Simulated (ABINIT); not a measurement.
## Si: vibrational entropy S against temperature, fitted and tested on a withheld row

The database entry behind the starting cell differs from later determinations by our own check (about 0.1 % short), so it need not match the best structure at ambient conditions.

System: Si, 2 Si in the cell, space group Fd-3m. Cell as run: a = 3.814, b = 3.814, c = 3.814 Å, angles 60.0, 60.0, 60.0°, 2 atoms. From the study “Si (Fd-3m): zero-point renormalisation of the gap”.

Method: DFT LDA, scalar-relativistic, plane waves, PseudoDojo norm-conserving pseudopotentials (ABINIT 10.8.3). Settings shared by all rows: cutoff 12 Ha, 12×12×12 k-mesh, nonlocal form spherical harmonics, fixed occupations, 4×4×4 q-mesh, DOS mesh 14×14×14. Electron-phonon coupling alone, on the mass shell and without the expansion of the lattice, changes the 0.452 eV Kohn-Sham gap of Si (Fd-3m) by -54 meV at 0 K and by -92 meV at 300 K, in the last sum; the other sums gave -57, -53 and -53 meV at 0 K. These are harmonic frequencies at zero temperature: anharmonic shifts and linewidths and thermal expansion are left out.

Harmonic thermodynamic functions per atom, summed over the density of states scaled to three modes an atom; melting is ignored.

The table, with one value held back:

```csv
temperature (K),vibrational entropy S (J/mol-atom/K)
0,0.00
50,0.88
100,4.24
200,12.27
300,19.54
400,25.56
500,30.55
600,?
700,38.43
800,41.63
900,44.48
1000,47.04
```

**Question.** What vibrational entropy S should the row at temperature = 600 K hold? Fit a suitable law to the other rows.

**Law.** At high temperature the harmonic entropy is S = 3R [ln(T/θ₀) + 1] + b/T², with kθ₀ the geometric mean of ħω, so S − 3R ln T is a straight line in 1/T² (3R = 24.943 J/(mol K), T in K). Only rows from 300 K up are used. In symbols, S − 3R ln T = c0 + c1 (10⁴/T²), with vibrational entropy S in J/mol-atom/K.

**Fit.** Least squares on 7 rows: the means are 0.0388556 for 10⁴/T² and -124.518 for S − 3R ln T; the sums about the means are Sxx = 0.00819644 and Sxy = 0.20561. So c1 = Sxy/Sxx = 25.0853 and c0 = -124.518 − c1 × 0.0388556 = -125.492.

```csv
temperature (K),10⁴/T²,S − 3R ln T,computed,fit,computed − fit
300,0.11111,-122.7317,19.54,19.567,-0.027
400,0.0625,-123.8875,25.56,25.523,0.037
500,0.04,-124.4635,30.55,30.525,0.025
700,0.020408,-124.9762,38.43,38.426,0.004
800,0.015625,-125.1069,41.63,41.637,-0.007
900,0.012346,-125.1949,44.48,44.493,-0.013
1000,0.01,-125.2629,47.04,47.062,-0.022
```

The intercept is 3R (1 − ln θ₀), so θ₀ = exp(1 − c0/3R) = 416 K, or 289 cm⁻¹.

**Prediction.** At temperature = 600 K, 10⁴/T² = 0.027778, the fit gives S − 3R ln T = -124.7952, so the law predicts 34.766 J/mol-atom/K. The computed value is 34.78 J/mol-atom/K, 0.014 above the prediction (under 0.1 % of it). The row lies between fitted rows, so this is an interpolation.

Measured cost of this study's runs, whether or not they are used above (ABINIT, LDA, Si, 2 atoms, k-mesh 12×12×12, cutoff 12 Ha), on shared hosts:

| run | q-mesh | hardware | wall time |
| --- | --- | --- | --- |
| single point | – | 8 MPI ranks of Arm Neoverse N1 | 2.8 s |
| phonons by linear response | 4×4×4 | 8 MPI ranks of Arm Neoverse N1 | 6.2 min |
| phonon density of states | 4×4×4 | 1 thread of Arm Neoverse N1 | 0.97 s |

Each time is that of one step. Some steps read the files of earlier runs, which need not all be listed here.

[Host names and launcher messages were left out of these logs when they were recorded.]

[Logs are printed without paths, hosts, clocks, repeated set-up lines and the standing remarks that a program may print on its own settings, such as how far it seeks lower states.]

[Hosts, paths, dates, database ids (printed as entryN), source tags and the programs' standing remarks are cut or masked in the printed files.]
